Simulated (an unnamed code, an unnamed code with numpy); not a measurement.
## Carriers in GaP

How do electrons and holes move in GaP? Find the band edges, their curvature and the transport coefficients against doping.

Calculated with the unnamed code; DFT LDA, scalar-relativistic, plane waves, PAW.

Most raw output is cut from this account.

## 1. The structure

The structure is cubic, space group F-43m (No. 216). The conventional cell has a = 5.451 Å, b = 5.451 Å, c = 5.451 Å, α = 90.00°, β = 90.00°, γ = 90.00°. Nearest to Ga lie 4 P at 2.36 Å. Nearest to P lie 4 Ga at 2.36 Å. Farther neighbours are not listed.

## 2. A first look on a coarse mesh

A coarse mesh with broad smearing shows cheaply whether there is a gap and how far the cell is from rest. The later settings follow from it.

The input, input.yaml:

```yaml
crystal:
  lattice:
    - [0.0, 2.72525, 2.72525]
    - [2.72525, 0.0, 2.72525]
    - [2.72525, 2.72525, 0.0]
  atoms:
    - { symbol: Ga, position: [0.0, 0.0, 0.0] }
    - { symbol: P, position: [0.75, 0.75, 0.75] }
kpoints:
  mp_grid: { grid: [6, 6, 6] }
hamiltonian:
  xc: lda
scf:
  occupations: { method: gaussian, width: 0.05 }
output:
  forces: true
  stress: true
  eigenvalues: true
```

Run with:

```
> dft run input.yaml --threads 4 --pin off --max-ram 16384MiB --backend cpu --events-out ev --progress --plain --runs-dir out
```

The job ended after 0.4 s (4 threads of Arm Neoverse V2, shared host; peak memory 0.28 GiB; 1 s of CPU time).

Numbers from this step:

* free energy: -4433.7385 eV
* pressure: -2.730 GPa
* energy per atom: -2216.8693 eV
* volume per atom: 20.24 Å³/atom
* VBM k: 0, 0, 0
* CBM k: 0, -0.5, -0.5
* gap on the ground-state mesh: 1.491 eV
* direct gap on the ground-state mesh: 1.606 eV

The cell starts stretched (-2.7 GPa), and the mesh shows a gap of 1.49 eV.

## 3. Run at the given cell

The cell keeps its given size, so that the results do not carry the functional's error in volume. Symmetry or small forces leave the ions in place.

input.yaml, the sections that differ from step 2:

```yaml
kpoints:
  mp_grid: { grid: [8, 8, 8] }
scf:
  occupations: { method: gaussian, width: 0.02 }
output:
  forces: true
  stress: true
  eigenvalues: true
  populations: true
# crystal, hamiltonian: as in step 2
```

Elapsed: 0.64 s, on 4 threads; peak memory 0.31 GiB.

Numbers from this step:

```yaml
free_energy: -4433.7540 eV
pressure: -2.749 GPa
energy_per_atom: -2216.8770 eV
cbm_k: 0, 0.375, 0.375
direct_gap_on_the_ground_state_mesh: 1.609 eV
```

At this level the gap is 1.49 eV on the k-mesh of the self-consistent run, which can miss the band edges.

## 4. Band mesh and path

Transport needs the bands over the whole zone. They are solved at fixed density on 16×16×16 points, with empty bands.

input.yaml, the sections that differ from step 3:

```yaml
kpoints:
  mp_grid: { grid: [8, 8, 8] }
  band_path:
    path:
      - [[0.0, 0.0, 0.0], [-0.5, -0.5, 0.0], [-0.375, -0.375, 0.25]]
      - [[-0.375, 0.0, 0.375], [0.0, 0.0, 0.0], [0.0, 0.0, 0.5], [-0.5, -0.25, 0.25], [-0.5, -0.5, 0.0]]
    npoints: 8
scf:
  occupations: { method: gaussian, width: 0.01 }
  n_extra_bands: 8
output:
  eigenvalues: true
  boltztrap: { nscf_kmesh: [16, 16, 16] }
checkpoint:
  read: start.run
  write: ck
  compress: false
  write_wavefunctions: false
  write_every: 100000
# crystal, hamiltonian: as in step 3
```

It took 2.2 s on 4 threads; peak memory 0.3 GiB; 8 s of CPU time.

The electronic bands at the labelled points (eV, zero at the Fermi level of the run; v1 is the highest filled band, c1 the lowest empty one):

| point | v3 | v2 | v1 | c1 | c2 | c3 | c4 |
| --- | --- | --- | --- | --- | --- | --- | --- |
| Γ | -0.74 | -0.74 | -0.74 | 0.86 | 3.04 | 3.04 | 3.04 |
| halfway | -4.48 | -2.45 | -2.45 | 1.29 | 2.83 | 5.90 | 5.90 |
| X | -7.59 | -3.45 | -3.45 | 0.75 | 0.93 | 9.68 | 9.68 |
| halfway | -7.54 | -4.03 | -3.34 | 0.95 | 1.87 | 8.61 | 8.80 |
| U | -7.38 | -4.74 | -3.02 | 1.29 | 3.94 | 7.36 | 7.39 |
| jump to K | -7.38 | -4.74 | -3.02 | 1.29 | 3.94 | 7.36 | 7.39 |
| halfway | -5.05 | -3.24 | -1.42 | 2.41 | 4.10 | 4.16 | 4.97 |
| Γ | -0.74 | -0.74 | -0.74 | 0.86 | 3.04 | 3.04 | 3.04 |
| halfway | -4.68 | -1.42 | -1.42 | 1.24 | 3.90 | 3.90 | 5.43 |
| L | -7.46 | -1.88 | -1.88 | 0.75 | 3.88 | 3.88 | 7.30 |
| halfway | -7.25 | -3.99 | -2.71 | 2.59 | 3.42 | 5.61 | 7.03 |
| W | -7.39 | -4.37 | -4.22 | 3.84 | 4.02 | 5.21 | 5.25 |
| halfway | -7.50 | -3.95 | -3.88 | 1.88 | 2.07 | 7.61 | 7.71 |
| X | -7.59 | -3.45 | -3.45 | 0.75 | 0.93 | 9.68 | 9.68 |

On this path the gap is indirect, 1.44 eV, with the valence top at Γ and the conduction bottom between Γ and X. The least direct gap is 1.61 eV.

## 5. Locating the extrema

An extremum need not lie on a mesh point. Small steps around each candidate give slope and curvature, and a Newton step moves towards the true extremum.

input.yaml, the sections that differ from step 4:

```yaml
kpoints:
  mp_grid: { grid: [8, 8, 8] }
output:
  eigenvalues: true
  eigenstates:
    kpoints:
      - [0.0, 0.4375, 0.4375]
      - [0.0, 0.464563294, 0.464563294]
      - [0.027063294, 0.4375, 0.464563294]
      - [0.027063294, 0.464563294, 0.4375]
      - [0.019136639, 0.456636639, 0.475773277]
      - [-0.019136639, 0.456636639, 0.4375]
      - [0.019136639, 0.475773277, 0.456636639]
      - [-0.019136639, 0.4375, 0.456636639]
      - [0.038273277, 0.456636639, 0.456636639]
      - [0.0, 0.418363361, 0.456636639]
      - [0.0, 0.410436706, 0.410436706]
      - [-0.027063294, 0.4375, 0.410436706]
      - [-0.027063294, 0.410436706, 0.4375]
      - [-0.019136639, 0.418363361, 0.399226723]
      - [0.019136639, 0.418363361, 0.4375]
      - [-0.019136639, 0.399226723, 0.418363361]
      - [0.019136639, 0.4375, 0.418363361]
      - [-0.038273277, 0.418363361, 0.418363361]
      - [0.0, 0.456636639, 0.418363361]
# crystal, hamiltonian, scf, checkpoint: as in step 4
```

Wall time 0.82 s (4 threads); peak memory 0.3 GiB; 2.6 s of CPU time.

## 6. Locating the extrema

input.yaml, the sections that differ from step 5:

```yaml
output:
  eigenvalues: true
  eigenstates:
    kpoints:
      - [0.0, 0.4281417, 0.4281417]
      - [0.0, 0.437162798, 0.437162798]
      - [0.009021098, 0.4281417, 0.437162798]
      - [0.009021098, 0.437162798, 0.4281417]
      - [0.00637888, 0.434520579, 0.440899459]
      - [-0.00637888, 0.434520579, 0.4281417]
      - [0.00637888, 0.440899459, 0.434520579]
      - [-0.00637888, 0.4281417, 0.434520579]
      - [0.012757759, 0.434520579, 0.434520579]
      - [0.0, 0.42176282, 0.434520579]
      - [0.0, 0.419120602, 0.419120602]
      - [-0.009021098, 0.4281417, 0.419120602]
      - [-0.009021098, 0.419120602, 0.4281417]
      - [-0.00637888, 0.42176282, 0.415383941]
      - [0.00637888, 0.42176282, 0.4281417]
      - [-0.00637888, 0.415383941, 0.42176282]
      - [0.00637888, 0.4281417, 0.42176282]
      - [-0.012757759, 0.42176282, 0.42176282]
      - [0.0, 0.434520579, 0.42176282]
# crystal, kpoints, hamiltonian, scf, checkpoint: as in step 5
```

The job ended after 0.84 s (4 threads; peak memory 0.3 GiB).

## 7. Curvature at the band edges

The curvature is taken from levels at small steps around each extremum, in 13 directions and at two step lengths.

input.yaml, the sections that differ from step 6:

```yaml
output:
  eigenvalues: true
  eigenstates:
    kpoints:
      - [0.0, 0.426608487, 0.426608487]
      - [0.0, 0.430078383, 0.430078383]
      - [0.003469896, 0.426608487, 0.430078383]
      - [0.003469896, 0.430078383, 0.426608487]
      - [0.002453587, 0.429062074, 0.431515661]
      - [-0.002453587, 0.429062074, 0.426608487]
      - [0.002453587, 0.431515661, 0.429062074]
      - [-0.002453587, 0.426608487, 0.429062074]
      [... 204 more points cut here ...]
# crystal, kpoints, hamiltonian, scf, checkpoint: as in step 6
```

Elapsed: 2.6 s, on 4 threads; peak memory 0.32 GiB.

Numbers from this step:

| Item | Value |
| --- | --- |
| gap | 1.438 eV |
| least direct gap at the extrema | 1.609 eV |

Principal masses from central differences at 0.008 and 0.03 1/Å; none where several bands meet, where no mass tensor could be fitted or where the gap at the point is too small for a parabola. Band extrema:

| band | point | k1 | k2 | k3 | valleys in the zone | degeneracy | E - E_VBM (eV) | direct gap there (eV) | m1 (m_e) | m2 (m_e) | m3 (m_e) | DOS mass of one valley (m_e) | conductivity mass (m_e) | non-parabolicity (1/eV) |
| --- | --- | --- | --- | --- | --- | --- | --- | --- | --- | --- | --- | --- | --- | --- |
| conduction | Γ-X 0.85 | 0 | 0.4266 | 0.4266 | 6 | 1 | 1.438 | 4.056 | 0.224 | 0.224 | 1.06 | 0.376 | 0.304 | - |
| conduction | L | 0 | 0 | -0.5 | 4 | 1 | 1.5 | 2.63 | 0.129 | 0.129 | 1.8 | 0.31 | 0.186 | - |
| conduction | Γ | 0 | 0 | 0 | 1 | 1 | 1.609 | 1.609 | 0.103 | 0.103 | 0.103 | 0.103 | 0.103 | 0.088 |
| valence | Γ | 0 | 0 | 0 | 1 | 3 | 0 | 1.609 | - | - | - | - | - | - |

Cartesian directions of the cell. Directional masses, by row:

| band | point | branch from the edge | offset from the edge (eV) | m along 100 (m_e) | m along 010 (m_e) | m along 001 (m_e) | m along 110 (m_e) | m along 101 (m_e) | m along 011 (m_e) | m along 111 (m_e) |
| --- | --- | --- | --- | --- | --- | --- | --- | --- | --- | --- |
| conduction | Γ-X 0.85 | 1 | 0 | 1.06 | 0.224 | 0.224 | 0.369 | 0.369 | 0.224 | 0.304 |
| conduction | L | 1 | 0 | 0.186 | 0.186 | 0.186 | 0.338 | 0.129 | 0.129 | 0.144 |
| conduction | Γ | 1 | 0 | 0.103 | 0.103 | 0.103 | 0.103 | 0.103 | 0.103 | 0.104 |
| valence | Γ | 1 | 0 | 0.316 | 0.316 | 0.316 | 2.38 | 2.38 | 2.38 | 0.848 |
| valence | Γ | 2 | 0 | 0.316 | 0.316 | 0.316 | 0.328 | 0.328 | 0.328 | 0.848 |
| valence | Γ | 3 | 0 | 0.0933 | 0.0933 | 0.0933 | 0.0752 | 0.0752 | 0.0752 | 0.0716 |

The band alignment (eV, zero at the valence-band maximum):

|  | energy (eV) |
| --- | --- |
| conduction Γ-X 0.85 | 1.44 |
| conduction L | 1.50 |
| conduction Γ | 1.61 |
| valence Γ | 0.00 |
| valence Γ | 0.00 |
| valence Γ | 0.00 |

The refined gap is 1.438 eV, 52 meV under the value on the ground-state mesh, which misses an extremum. The valence top is threefold here, which spin–orbit coupling would split.

## 8. Transport from the interpolated bands

Boltzmann transport with one relaxation time: doping only moves the chemical potential, and τ drops out of the Seebeck and Hall coefficients.

This step: DFT LDA, scalar-relativistic, plane waves, PAW (unnamed code with numpy post-processing).

This step gave:

```
hole density-of-states mass at 300 K     : 1.19 m_e, all valleys
electron density-of-states mass at 300 K : 1.27 m_e, all valleys; rough where light
gap used                                 : 1.438 eV
```

Rigid bands, constant relaxation time; rows that the mesh does not resolve are left out; x, y and z agree. Transport, by row, the first 40 of 48 rows:

| T (K) | doping (cm^-3, + holes) | mu - E_VBM (eV) | S x (uV/K) | sigma/tau x (1/(Ω m s)) | kappa_e/tau x (W/(m K s)) | S² sigma/tau x (W/(m K² s)) | R_H, B along z (cm³/C) | Lorenz number (1e-8 V²/K²) | conductivity mass (m_e) | minority/majority carriers | mean S with tau ~ 1/DOS (uV/K) |
| --- | --- | --- | --- | --- | --- | --- | --- | --- | --- | --- | --- |
| 300 | -1.00e21 | 1.654 | -58.1 | 7.90e19 | 5.68e14 | 2.67e11 | -0.00495 | 2.4 | 0.357 | 5.30e-30 | -30.3 |
| 300 | -3.00e20 | 1.542 | -104.5 | 2.47e19 | 1.65e14 | 2.70e11 | -0.0176 | 2.22 | 0.342 | 1.30e-27 | -64.2 |
| 300 | -1.00e20 | 1.484 | -169.9 | 8.43e18 | 5.39e13 | 2.43e11 | -0.0531 | 2.13 | 0.334 | 3.90e-26 | -115.4 |
| 300 | -3.00e19 | 1.44 | -257.3 | 2.57e18 | 1.61e13 | 1.70e11 | -0.177 | 2.09 | 0.328 | 7.10e-25 | -194.4 |
| 300 | -1.00e19 | 1.407 | -346.2 | 8.65e17 | 5.36e12 | 1.04e11 | -0.533 | 2.06 | 0.326 | 7.50e-24 | -280.8 |
| 300 | -3.00e18 | 1.375 | -447.8 | 2.60e17 | 1.60e12 | 5.22e10 | -1.78 | 2.05 | 0.325 | 8.80e-23 | -381.5 |
| 300 | -1.00e18 | 1.346 | -541.9 | 8.69e16 | 5.35e11 | 2.55e10 | -5.33 | 2.05 | 0.324 | 8.00e-22 | -475.3 |
| 300 | -1.00e17 | 1.286 | -740 | 8.69e15 | 5.35e10 | 4.76e9 | -53.3 | 2.05 | 0.324 | 8.10e-20 | -673.3 |
| 300 | 1.00e17 | 0.1495 | 743.6 | 6.33e15 | 4.21e10 | 3.50e9 | 74 | 2.22 | 0.445 | 8.10e-20 | 660.7 |
| 300 | 1.00e18 | 0.0897 | 545.5 | 6.34e16 | 4.22e11 | 1.89e10 | 7.39 | 2.22 | 0.445 | 8.00e-22 | 462.6 |
| 300 | 3.00e18 | 0.0608 | 451.5 | 1.91e17 | 1.27e12 | 3.89e10 | 2.45 | 2.22 | 0.444 | 8.70e-23 | 368.7 |
| 300 | 1.00e19 | 0.0277 | 350.2 | 6.41e17 | 4.23e12 | 7.86e10 | 0.726 | 2.2 | 0.44 | 7.30e-24 | 267.8 |
| 300 | 3.00e19 | -0.0057 | 262 | 1.96e18 | 1.27e13 | 1.35e11 | 0.234 | 2.15 | 0.431 | 6.70e-25 | 182.7 |
| 300 | 1.00e20 | -0.0513 | 173.8 | 6.82e18 | 4.11e13 | 2.06e11 | 0.0645 | 2.01 | 0.413 | 3.40e-26 | 116.2 |
| 300 | 3.00e20 | -0.113 | 96.2 | 2.13e19 | 1.27e14 | 1.97e11 | 0.0193 | 1.99 | 0.397 | 1.00e-27 | 75.9 |
| 300 | 1.00e21 | -0.2517 | 39 | 6.54e19 | 4.67e14 | 9.95e10 | 0.00521 | 2.38 | 0.431 | 1.50e-30 | 19.4 |
| 600 | -1.00e21 | 1.641 | -109.6 | 7.91e19 | 1.06e15 | 9.50e11 | -0.00491 | 2.24 | 0.356 | 1.80e-15 | -66.3 |
| 600 | -3.00e20 | 1.516 | -181 | 2.43e19 | 3.13e14 | 7.96e11 | -0.0171 | 2.15 | 0.348 | 6.50e-14 | -123.4 |
| 600 | -1.00e20 | 1.438 | -262.5 | 8.21e18 | 1.03e14 | 5.65e11 | -0.0519 | 2.09 | 0.343 | 8.80e-13 | -197.6 |
| 600 | -3.00e19 | 1.368 | -360.6 | 2.48e18 | 3.08e13 | 3.22e11 | -0.174 | 2.07 | 0.341 | 1.10e-11 | -292.3 |
| 600 | -1.00e19 | 1.309 | -453.5 | 8.28e17 | 1.03e13 | 1.70e11 | -0.522 | 2.07 | 0.34 | 1.10e-10 | -384.1 |
| 600 | -3.00e18 | 1.246 | -556.7 | 2.48e17 | 3.08e12 | 7.70e10 | -1.74 | 2.06 | 0.34 | 1.20e-9 | -486.8 |
| 600 | -1.00e18 | 1.189 | -651.2 | 8.28e16 | 1.03e12 | 3.51e10 | -5.22 | 2.06 | 0.34 | 1.10e-8 | -581.2 |
| 600 | -1.00e17 | 1.07 | -849.5 | 8.28e15 | 1.03e11 | 5.98e9 | -52.2 | 2.06 | 0.34 | 1.10e-6 | -779.5 |
| 600 | 1.00e17 | 0.3604 | 834.8 | 6.77e15 | 7.14e10 | 4.72e9 | 61.7 | 1.76 | 0.416 | 1.10e-6 | 773.7 |
| 600 | 1.00e18 | 0.2412 | 636.4 | 6.78e16 | 7.14e11 | 2.74e10 | 6.16 | 1.76 | 0.416 | 1.10e-8 | 575.4 |
| 600 | 3.00e18 | 0.1841 | 541.9 | 2.03e17 | 2.14e12 | 5.97e10 | 2.05 | 1.76 | 0.416 | 1.20e-9 | 481.2 |
| 600 | 1.00e19 | 0.1208 | 438.5 | 6.79e17 | 7.15e12 | 1.30e11 | 0.614 | 1.76 | 0.415 | 1.10e-10 | 378.8 |
| 600 | 3.00e19 | 0.0611 | 344.8 | 2.04e18 | 2.15e13 | 2.43e11 | 0.203 | 1.76 | 0.414 | 1.10e-11 | 287.9 |
| 600 | 1.00e20 | -0.0109 | 243.9 | 6.86e18 | 7.26e13 | 4.08e11 | 0.0592 | 1.77 | 0.411 | 8.40e-13 | 195.6 |
| 600 | 3.00e20 | -0.094 | 155.7 | 2.06e19 | 2.29e14 | 5.00e11 | 0.0188 | 1.86 | 0.41 | 5.60e-14 | 120.7 |
| 600 | 1.00e21 | -0.2427 | 78.5 | 6.44e19 | 8.51e14 | 3.97e11 | 0.00521 | 2.2 | 0.437 | 9.50e-16 | 47.5 |
| 900 | -1.00e21 | 1.618 | -150.9 | 7.87e19 | 1.51e15 | 1.79e12 | -0.00484 | 2.13 | 0.358 | 1.80e-10 | -99.4 |
| 900 | -3.00e20 | 1.474 | -235.1 | 2.40e19 | 4.50e14 | 1.32e12 | -0.0166 | 2.09 | 0.353 | 3.90e-9 | -171.8 |
| 900 | -1.00e20 | 1.373 | -322.5 | 8.05e18 | 1.49e14 | 8.37e11 | -0.0505 | 2.06 | 0.35 | 4.30e-8 | -254.5 |
| 900 | -3.00e19 | 1.274 | -423.4 | 2.42e18 | 4.48e13 | 4.34e11 | -0.169 | 2.06 | 0.349 | 5.10e-7 | -353.4 |
| 900 | -1.00e19 | 1.187 | -517.2 | 8.08e17 | 1.49e13 | 2.16e11 | -0.507 | 2.05 | 0.349 | 4.70e-6 | -446.7 |
| 900 | -3.00e18 | 1.093 | -620.6 | 2.42e17 | 4.52e12 | 9.34e10 | -1.69 | 2.07 | 0.349 | 5.30e-5 | -549.8 |
| 900 | -1.00e18 | 1.008 | -714.4 | 8.09e16 | 1.62e12 | 4.13e10 | -5.06 | 2.22 | 0.348 | 4.80e-4 | -643.4 |
| 900 | -1.00e17 | 0.8324 | -837.7 | 8.76e15 | 1.29e12 | 6.15e9 | -43.6 | 16.3 | - | 0.044 | -750.1 |

Mean of the diagonal. The Seebeck coefficient by p-type doping:

| p-type doping (cm^-3) | 300 K (μV/K) | 600 K (μV/K) | 900 K (μV/K) |
| --- | --- | --- | --- |
| 1.0e17 | 744 | 835 | 775 |
| 1.0e18 | 546 | 636 | 682 |
| 3.0e18 | 452 | 542 | 589 |
| 1.0e19 | 350 | 438 | 486 |
| 3.0e19 | 262 | 345 | 391 |
| 1.0e20 | 174 | 244 | 289 |
| 3.0e20 | 96.2 | 156 | 199 |
| 1.0e21 | 39 | 78.5 | 114 |

Table of density of states by energy, zero at the valence-band maximum; read off at these points:

| energy (eV) | density of states (states/eV/cell) |
| --- | --- |
| -1.48 | 1.35 |
| -1.40 | 1.29 |
| -1.20 | 1.19 |
| -1.14 | 1.36 |
| -1.00 | 0.851 |
| -0.84 | 0.75 |
| -0.80 | 0.666 |
| -0.60 | 0.468 |
| -0.40 | 0.301 |
| -0.20 | 0.223 |
| 0.00 | 0.018 |
| 0.20 | 0 |
| 0.40 | 0 |
| 0.60 | 0 |
| 0.80 | 0 |
| 1.00 | 0 |
| 1.20 | 0 |
| 1.40 | 0 |
| 1.60 | 0.259 |
| 1.80 | 0.496 |
| 2.00 | 0.688 |
| 2.20 | 0.959 |
| 2.40 | 1.29 |
| 2.60 | 1.78 |
| 2.76 | 1.91 |
| 2.80 | 1.74 |

Settings: bands on 16×16×16 points, 940 star functions (5 a point), sums on 99×99×99; no shift of the gap.

The thermal density-of-states mass of electrons, 1.3 mₑ, agrees with 1.2 mₑ from the curvature and the valley count.

## 9. Results

```
gap                                                      : 1.438 eV, indirect
valence-band maximum                                     : Γ
conduction-band minimum                                  : Γ–X at 0.85
electron masses (mₑ)                                     : 0.224, 0.224, 1.06
electron valleys                                         : 6
hole masses along [100], from the top branch down (mₑ)   : 0.316, 0.316, 0.0933
hole masses along [111], from the top branch down (mₑ)   : 0.848, 0.848, 0.0716
Seebeck coefficient at 300 K, n-type 1e19 cm⁻³ (x, y, z) : -346, -346, -346 µV/K
Seebeck coefficient at 300 K, p-type 1e19 cm⁻³ (x, y, z) : 350, 350, 350 µV/K
```

**Reading.** GaP has an indirect gap of 1.44 eV at this level, from Γ to Γ–X at 0.85, with conductivity masses of 0.30 mₑ (from the curvature) for electrons and 0.45 mₑ (thermal average) for holes. The conduction valley is strongly anisotropic: its heaviest mass is 4.7 times its lightest. A second conduction valley lies only 0.062 eV higher, within a few kT at 300 K, so it holds a share of the electrons that grows with its mass, and the mass of the lowest valley alone does not describe them. The valence top is 3-fold degenerate, so holes have several branches whose masses depend on direction. Spin–orbit coupling, left out here, would split a branch off, which lowers the hole density of states and the p-type Seebeck coefficient. At 1e20 cm⁻³ and 300 K the power factor over τ is larger for electrons, by a factor of 1.2; equal relaxation times are assumed, which favours heavy bands. Between 1e17 and 1e18 cm⁻³ the Seebeck coefficient of holes falls by 198 µV/K, the (k/e) ln 10 = 198 µV/K a decade of a non-degenerate gas. At 300 K and 1e18 cm⁻³ the holes give a Lorenz number of 2.22e-8 V²/K², against 1.86e-8 for one parabolic band: non-parabolic or further bands raise it, and so does an edge that the interpolation resolves poorly, so the value is rough. Semilocal functionals usually give gaps that are too small, and light masses that are too light along with them. Spin–orbit coupling is left out, which can shift and split bands of the heavier elements. The cell is held at the given size, where this functional leaves a pressure of -2.7 GPa; gaps, masses and elastic constants belong to that cell.

[Launcher and loader lines and one remark on files are left out of these logs.]

[Logs are printed without paths, hosts, clocks, repeated set-up lines and the standing remarks that a program may print on its own settings, such as how far it seeks lower states.]

[Hosts, paths, dates, database ids (printed as entryN), source tags and the programs' standing remarks are cut or masked in the printed files.]
